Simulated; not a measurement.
# Sharvin conductance of Pd (Fm-3m), part 4 of 4

Aim: how many channels does Pd (Fm-3m) offer at the Fermi level, and how does that depend on direction?

unnamed code; plane-wave DFT, PBE, PAW files; ballistic transport by layer matching (Landauer), zero bias.

So far. Step 6 (Current along the normal of (211)): The ballistic conductance of the lead is 1.8e15 S/m², 4.7 % over the 1.7e15 S/m² of the last finished run, within the error estimates, leads' steps apart, of 6.8 and 2.6 %.

## 10. Transmission mesh of span 130 Å: output.transmission.kmesh = [56, 56]

This rung of the mesh ladder takes 56×56 points.

input.yaml

```yaml
crystal:
  lattice:
    - [2.7505039575, 0.0, 0.0]
    - [-1.3752519787, 2.3820063004, 0.0]
    - [0.0, 0.0, 6.7373312313]
  atoms:
    - { symbol: Pd, position: [0.0, 0.0, 0.0] }
    - { symbol: Pd, position: [0.3333333333, 0.6666666667, 0.3333333333] }
    - { symbol: Pd, position: [0.6666666667, 0.3333333333, 0.6666666667] }
hamiltonian:
  xc: pbe
scf:
  occupations: { method: fermi_dirac, width: 0.05 }
kpoints:
  mp_grid: { grid: [16, 16, 6] }
output:
  transmission:
    leads: [[0, 0]]
    kmesh: [56, 56]
    e_range: [-0.27, 0.27]
    de: 0.036
```

Started as:

```
dft run input.yaml --threads 4 --pin off --max-ram 14336MiB --backend cpu --events-out ev --progress --plain --runs-dir out
```

Numbers of over 12 decimals in the logs are rounded to 6 here.

What it wrote:

```text
[...]
Crystal: 3 atoms, lattice volume = 44.141 Å³
Basis set: ecut = 420 eV, 857 PW (Γ)
Bands: 33, of which v1, the nominal top of the filled ones, is band 27 counted from 1 (26 counted from 0)
Symmetry: 36 space group operations
[...]
k-points: 162 of 1536
[...]
SCF iter   1: F=—  HF=-20918.534073 eV  |F-HF|=—  |Δ(HF+E_count)|=         —  Δρ=4.44e-3  dr2=6.42e-3  ethr=1.77e-3  ⟨swp⟩=6.0  Hψ=21975  notcnv=0  defer=7
[...]
SCF iter   6: F=-20918.533596 eV  HF=-20918.533596 eV  |F-HF|=1.78e-9  |Δ(HF+E_count)|=   3.18e-8  Δρ=5.17e-6  dr2=6.81e-9  ethr=1.85e-10  ⟨swp⟩=3.7  Hψ=11641  notcnv=0
SCF 1 converged in 6 iterations: F = -20918.533596 eV  dr2 = 6.81e-9
[...]
transmission: 348 of 3480 steps passed
transmission: 696 of 3480 steps passed
[...]
transmission: 3480 of 3480 steps passed
SCF converged after 6 iterations
Free energy (F): -20918.533596 eV
[...]
Internal energy: -20918.478261 eV  (E = F + TS)
E sigma→0 (E₀):  -20918.505929 eV
Entropy (-TS):   -0.055335 eV (-18.445 meV/atom)
Fermi energy:    19.904111 eV
[...]
--- Band table (eV; the first three rows and the last of 162) ---
  k-point 0: bands = [... 23 lower, 18.1523, 18.6549, 18.6549, 19.2658, 19.2658, 19.2658, 19.2658, 31.3447, ... 2 higher]
  k-point 1: bands = [... 23 lower, 18.6358, 18.6358, 18.9463, 18.9463, 19.2930, 19.5717, 19.5717, 29.4239, ... 2 higher]
  k-point 2: bands = [... 23 lower, 18.5960, 18.5960, 18.6997, 18.6997, 19.7901, 19.7901, 20.3831, 27.8753, ... 2 higher]
  k-point 161: bands = [... 23 lower, 18.4980, 19.7466, 19.7466, 19.8928, 25.5674, 25.5674, 27.1470, 27.7921, ... 2 higher]
--- Transmission ---
  basis      : 55 plane waves across, 12 finite elements along
  points     : 290, standing for a mesh of 56 x 56
[...]
crystal 0  : Pd3, at the sites [0, 0], period 6.7373 Å: whole cells are its period
[...]
filled         : 17.3 meV over the level at which it is neutral
    channels       : 1.305166e0 a spin
[...]
slowest decay  : 0.0401 /Å at (0.2500, 0.1250)
```

Elapsed: 2.1 min, on 4 threads of Arm Neoverse V2, shared host; peak memory 0.43 GiB; 5.3 min of CPU time.

Numbers from this step:

* free energy: -20918.5336 eV
* energy at zero smearing: -20918.5059 eV
* Fermi energy: 19.90 eV
* cell area: 6.552 Å²
* ballistic conductance of the lead: 1.68e15 S/m²
* estimated errors of the lead's conductance: 0, 1.3, 5.8 % (band edges, k-mesh, distance from neutral)
* lead conductance per cell: 1.423 G₀

Per spin. Table of open channels, zone mean, lead by energy, zero at the Fermi level:

| energy (eV) | open channels, zone mean, lead |
| --- | --- |
| -0.270 | 1.90 |
| -0.234 | 1.94 |
| -0.198 | 1.95 |
| -0.162 | 2.00 |
| -0.126 | 1.93 |
| -0.090 | 1.82 |
| -0.054 | 1.71 |
| -0.018 | 1.50 |
| 0.018 | 1.31 |
| 0.054 | 1.18 |
| 0.090 | 1.04 |
| 0.126 | 0.936 |
| 0.162 | 0.907 |
| 0.198 | 0.835 |
| 0.234 | 0.766 |
| 0.270 | 0.655 |

Open channels over k1 and k2. At -0.0180 eV from the Fermi level (the log's summary may quote the solved energy on the other side of it).

Values, 12 rows by 16 columns, each cell a mean:
```
1.76 1.57 1.34 1.83 2.44 1.89 1.31 1.47 1.95 1.09 1.09 1.54 1.83 1.50 1.04 1.18
1.56 1.40 1.90 1.84 1.23 1.21 1.50 1.95 1.78 1.18 1.51 1.55 0.94 0.53 1.45 1.22
2.19 1.44 2.00 2.00 1.59 1.00 1.02 1.82 2.00 1.80 1.56 2.17 1.83 0.72 1.06 2.00
2.31 1.61 1.29 1.18 1.69 1.57 1.00 1.47 1.92 1.06 1.21 1.68 2.20 1.69 1.43 1.47
1.56 1.21 1.54 1.01 1.01 1.26 1.37 1.14 1.49 1.00 1.00 1.14 1.54 1.48 1.18 1.02
1.70 1.58 2.04 1.88 1.64 1.46 1.24 1.00 1.00 1.18 1.52 1.77 2.04 1.82 1.52 1.83
1.64 1.40 1.46 2.01 1.67 1.37 1.12 1.00 1.04 1.04 1.21 1.40 1.58 1.97 1.56 1.40
1.35 1.06 1.61 1.61 1.23 1.05 1.00 1.35 1.49 1.14 1.55 1.14 1.00 1.31 1.21 1.70
1.94 1.43 1.49 2.10 2.42 1.32 1.15 1.79 1.82 1.00 1.18 1.84 1.52 1.38 1.17 2.62
2.00 1.10 0.56 1.03 1.90 1.92 1.53 1.98 2.00 1.24 1.00 1.18 1.96 2.12 1.45 1.88
1.29 1.33 1.08 0.82 1.61 1.18 1.27 1.47 1.88 1.63 1.29 1.31 1.61 1.65 1.65 1.31
1.58 1.09 1.48 1.89 1.94 1.37 1.12 1.82 1.85 1.19 1.91 2.44 2.28 1.64 1.37 1.90
```
Columns: k1 (b1) from -0.5 to 0.482; rows upwards: k2 (b2) from -0.5 to 0.482.

K parallel (0, 0); listed up to 1.5 Å⁻¹. The Im kz of the slowest decaying states by energy, zero at the Fermi level:

| energy (eV) | decay 1 (Å⁻¹) | decay 2 (Å⁻¹) | decay 3 (Å⁻¹) |
| --- | --- | --- | --- |
| -0.270 | 0.716 | 0.800 | - |
| -0.234 | 0.725 | 0.803 | - |
| -0.198 | 0.733 | 0.806 | - |
| -0.162 | 0.741 | 0.809 | - |
| -0.126 | 0.748 | 0.811 | - |
| -0.090 | 0.756 | 0.814 | - |
| -0.054 | 0.763 | 0.817 | - |
| -0.018 | 0.0719 | 0.770 | 0.819 |
| 0.018 | 0.125 | 0.777 | 0.822 |
| 0.054 | 0.162 | 0.784 | 0.824 |
| 0.090 | 0.191 | 0.790 | 0.826 |
| 0.126 | 0.215 | 0.796 | 0.829 |
| 0.162 | 0.237 | 0.803 | 0.831 |
| 0.198 | 0.257 | 0.809 | 0.833 |
| 0.234 | 0.275 | 0.815 | 0.836 |
| 0.270 | 0.291 | 0.820 | 0.838 |

## 11. Conductance against the mesh

This step: plane-wave DFT, PBE, PAW files; ballistic transport by layer matching (Landauer), zero bias; conductance against the mesh across the current.

Ballistic conductance of the lead against span of the mesh:

| span of the mesh (Å) | ballistic conductance of the lead (S/m²) |
| --- | --- |
| 20.0 | 1.7e15 |
| 40.0 | 1.7e15 |
| 80.0 | 1.7e15 |
| 130.0 | 1.7e15 |

## 12. What came out

```json
{
  "Sharvin conductance along the normal of (100)": "1.7e15 S/m²",
  "Sharvin conductance along the normal of (110)": "1.7e15 S/m²",
  "Sharvin conductance along the normal of (111)": "1.7e15 S/m²",
  "Sharvin conductance along the normal of (211)": "1.8e15 S/m²",
  "DOS at the Fermi level per atom": "2.53 states/eV an atom",
  "r.m.s. Fermi speed": "3.5e5 m/s",
  "resistivity × relaxation time": "9.0e-22 Ω m s"
}
```

Pd (Fm-3m) conducts ballistically at 1.7 to 1.8×10¹⁵ S/m², above copper's free-electron value, G0 k_F²/4π = 1.14×10¹⁵ S/m² for k_F = 1.36 Å⁻¹. The mean over these directions is 1.7×10¹⁵ S/m²; for a spherical Fermi surface 3/(4 G/A) would give ρλ = 4.3×10⁻¹⁶ Ω m², and narrow wires want a small ρλ. The best direction conducts 4.7 % more than the worst; with an error estimate of up to 6.8 % on each value, that isn't resolved. This Fermi surface has several sheets, so the spherical formula is a guide alone. With the measured resistivity, 10.8 µΩ cm at 300 K (CRC Handbook of Chemistry and Physics, 84th ed., 2003, Electrical Resistivity of Pure Metals), ρτ gives a relaxation time of 8.3 fs and a mean free path near 2.9 nm. A ballistic conductance counts channels; it says nothing of how often electrons scatter.

[Logs are printed without paths, hosts, clocks, repeated set-up lines and the standing remarks that a program may print on its own settings, such as how far it seeks lower states.]

[Hosts, paths, dates, database ids (printed as entryN), source tags and the programs' standing remarks are cut or masked in the printed files.]
